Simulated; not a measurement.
## KMnP: exchange against strain, a fit and a prediction

How does one exchange coupling of KMnP follow strain? One row of the series is withheld as a test of the fit.

Method: PBEsol; plane-wave spin-polarised DFT, collinear, default PAW files, exchange couplings from one run's states.

In doubt: couplings from runs with rigid moments are approximate, which bears on exchange couplings and what follows from them; warnings of the run leave room for a lower electronic state (in some of the runs), so energies may not be the lowest and differences between runs may mislead.

## (1) The starting structure

It takes space group P4/nmm (No. 129, tetragonal). The conventional cell has a = 4.275 Å, b = 4.275 Å, c = 7.668 Å, α = 90.00°, β = 90.00°, γ = 90.00°. Nearest to K lie 5 P at 3.29 to 3.50 Å and 4 Mn at 3.47 Å. Nearest to Mn lie 4 P at 2.58 Å and 4 Mn at 3.02 Å and 4 K at 3.47 Å. Nearest to P lie 4 Mn at 2.58 Å and 5 K at 3.29 to 3.50 Å. Farther neighbours are not listed.

As a file:

```cif
data_structure
_symmetry_space_group_name_H-M 'P 1'
_symmetry_Int_Tables_number 1
_cell_length_a 4.2750
_cell_length_b 4.2750
_cell_length_c 7.6680
_cell_angle_alpha 90.000
_cell_angle_beta 90.000
_cell_angle_gamma 90.000
_cell_volume 140.14
loop_
_atom_site_label
_atom_site_type_symbol
_atom_site_fract_x
_atom_site_fract_y
_atom_site_fract_z
_atom_site_occupancy
K1 K 0.50000 0.00000 0.64400 1
K2 K 0.00000 0.50000 0.35600 1
Mn3 Mn 0.00000 0.00000 0.00000 1
Mn4 Mn 0.50000 0.50000 0.00000 1
P5 P 0.50000 0.00000 0.18800 1
P6 P 0.00000 0.50000 0.81200 1
```

## (2) The reference run

input.yaml

```yaml
crystal:
  lattice:
    - [4.275, 0.0, 0.0]
    - [0.0, 4.275, 0.0]
    - [0.0, 0.0, 7.668]
  atoms:
    - { symbol: K, position: [0.5, 0.0, 0.644] }
    - { symbol: K, position: [0.0, 0.5, 0.356] }
    - { symbol: Mn, position: [0.0, 0.0, 0.0], spin: 3.7 }
    - { symbol: Mn, position: [0.5, 0.5, 0.0], spin: -3.7 }
    - { symbol: P, position: [0.5, 0.0, 0.188] }
    - { symbol: P, position: [0.0, 0.5, 0.812] }
magnetization:
  spin_polarized: true
kpoints:
  mp_grid: { grid: [10, 10, 6] }
  band_path:
    path:
      - [0.0, 0.0, 0.0]
      - [0.0, 0.5, 0.0]
      - [0.5, 0.5, 0.0]
      - [0.0, 0.0, 0.0]
      - [0.0, 0.0, 0.5]
      - [0.0, 0.5, 0.5]
      - [0.5, 0.5, 0.5]
    npoints: 11
hamiltonian:
  xc: pbesol
scf:
  occupations: { method: fermi_dirac, width: 0.1 }
  lower_state_search: "off"
output:
  write_bands: true
  eigenstates:
    nscf_kmesh: { grid: [14, 14, 8] }
    top_band: c58
    exchange_couplings: { magnetic: [{ species: Mn }], moments: rigid }
checkpoint:
  read: ground.run
```

Command:

```
$ dft run input.yaml --threads 4 --pin off --max-ram 8192MiB --backend cpu --events-out ev --progress --plain --runs-dir out
```

Numbers of over 12 decimals in the logs are rounded to 6 here.

Output:

```text
[...]
k-point 0 ↑: bands = [... 25 lower, 5.3913, 6.9069, 7.2328, 7.2328, 8.0628, 8.5128, 8.6448, 8.7882, ... 7 higher]
  k-point 1 ↑: bands = [... 25 lower, 5.3861, 6.7832, 7.2339, 7.2339, 8.1493, 8.4162, 8.7885, 9.0283, ... 7 higher]
  k-point 2 ↑: bands = [... 25 lower, 5.3757, 6.6105, 7.2362, 7.2362, 8.2350, 8.4671, 8.7890, 9.6113, ... 7 higher]
  k-point 83 ↓: bands = [... 25 lower, 5.1633, 5.1730, 5.8378, 5.9010, 8.1118, 8.1118, 8.6713, 8.8148, ... 7 higher]
[key lines of the parts left out:]
SCF converged after 3 iterations
Magnetization: 0.0000 μB (29.0000 up, 29.0000 down)
Free energy (F): -12251.504462 eV
Fermi energy:    7.563267 eV
```

Run time: 98 s. Hardware: 4 threads of Intel Xeon 6975P-C (Granite Rapids), shared host; peak memory 2.4 GiB; 6.3 min of CPU time.

The state is antiferromagnetic, the couplings are taken by the formula for rigid moments, and E = −Σ J_ij e_i·e_j over ordered pairs of unit vectors. The series follows the Mn–Mn pairs at 3.02 Å that are the strongest in this run. The other runs scale the cell and the atoms with it by 1 + ε, without relaxing, and converge the same order anew.

## (3) The series

| strain ε (%) | J (meV) | mean-field temperature (K) | largest moment (μB) | cheapest rotation on the mesh | gap |
| --- | --- | --- | --- | --- | --- |
| -4 | -62.6 | 1296 | 3.38 | negative | open |
| -2 | -59.69 | 1266 | 3.57 | negative | open |
| -1 | -57.55 | 1236 | 3.65 | negative | open |
| 0 | -55.04 | 1196 | 3.73 | negative | open |
| +1 | -52.31 | 1151 | 3.80 | negative | open |
| +2 | ? | ? | ? | ? | ? |
| +4 | -43.76 | 998 | 3.98 | negative | open |

The cheapest rotation is the lowest energy of a small turn of the moments; a negative one marks a state that is not the lowest by its couplings. Wanted: J at strain ε = +2 %.

## (4) The fit

J is a net of several terms, and no law is assured; as a first guess try a power of the distance, |J| ∝ d^(−n), a straight line of ln|J| against ln(1 + ε): ln|J| = a + b ln(1 + ε), with n = −b.

| x = ln(1 + ε) | y = ln\|J\| | x − x̄ | y − ȳ | fit |
| --- | --- | --- | --- | --- |
| -0.04082 | 4.137 | -0.0372 | 0.133 | 4.172 |
| -0.02020 | 4.089 | -0.0166 | 0.0854 | 4.079 |
| -0.01005 | 4.053 | -0.00640 | 0.0489 | 4.033 |
| 0 | 4.008 | 0.00365 | 0.00430 | 3.987 |
| 0.009950 | 3.957 | 0.0136 | -0.0466 | 3.942 |
| 0.03922 | 3.779 | 0.0429 | -0.225 | 3.809 |

With x̄ = -0.003651 and ȳ = 4.004, least squares gives b = Σ(x − x̄)(y − ȳ)/Σ(x − x̄)² = -4.537 and a = ȳ − b x̄ = 3.987. At x = 0.01980 the line gives y = 3.897, so J = -49.3 meV.

## (5) What came out

| Property | Result |
| --- | --- |
| J predicted by the fit | -49.3 meV |
| J of the withheld run | -49.5 meV |
| mean-field temperature of the withheld run | 1102 K |
| largest moment of the withheld run | 3.86 μB |
| its cheapest rotation and gap | negative, open |

What this shows: The fit predicts -49.3 meV, and the withheld run gave -49.5 meV: a miss of under 1 %. The line holds the rows used within 4 % of J. The mean exponent is n = 4.5; between neighbouring rows it runs from 2.3 to 6.1. In 7 of the 7 runs the program gave no Tyablikov temperature (state not lowest). In every row the state is not the lowest by its own couplings, so another order may lie lower. Where the cheapest rotation is negative the state is not the lowest by its own couplings, or nearly so, and the mean-field temperature can be that of another order; the fit is made on J alone. At constrained moments the reference run gives -57.4 meV for these pairs.

What this leaves open: Computed site moments are counted inside spheres whose size follows the cell. Couplings at rigid moments can miss size and sign. Atoms were strained with the cell and not relaxed. Temperatures are mean-field values for classical spins, which lie above the model's own transition. Against total energies, these couplings put the other orders at 81 meV («antiferro q=(1/2,1/2,0) +−+−», self-consistent 131), 158 meV («antiferro q=(0,1/2,0) +−+−», self-consistent 188) and 430 meV («ferro ++», self-consistent 438) a magnetic atom above «antiferro +−» (free energies at a smearing of 0.1 eV; pairs out to 11.5 Å, the last 1 Å of which moves the sums by up to 1.2 meV; q in fractions of the reciprocal vectors of the smallest cell). The cell is a database entry; whether it is the phase that this substance takes at low temperature was not checked, so the results belong to this structure alone. Left out of this account: 3 Monte Carlo runs that failed a check (kept pairs that miss the full mean field or do not join the spins in all directions, a cold end out of equilibrium, or a doubtful anisotropy). The program's own search for lower states was off in the run that this rests on.

[Logs and program files are shortened in this print: banners, set-up blocks, solver, clock and traceback lines can be left out without a mark of their own.]

[Logs are printed without paths, hosts, clocks, repeated set-up lines and the standing remarks that a program may print on its own settings, such as how far it seeks lower states.]

[Hosts, paths, dates, database ids (printed as entryN), source tags and the programs' standing remarks are cut or masked in the printed files.]

[Where a cell is said to come from a database of computed structures, the database is the Materials Project.]
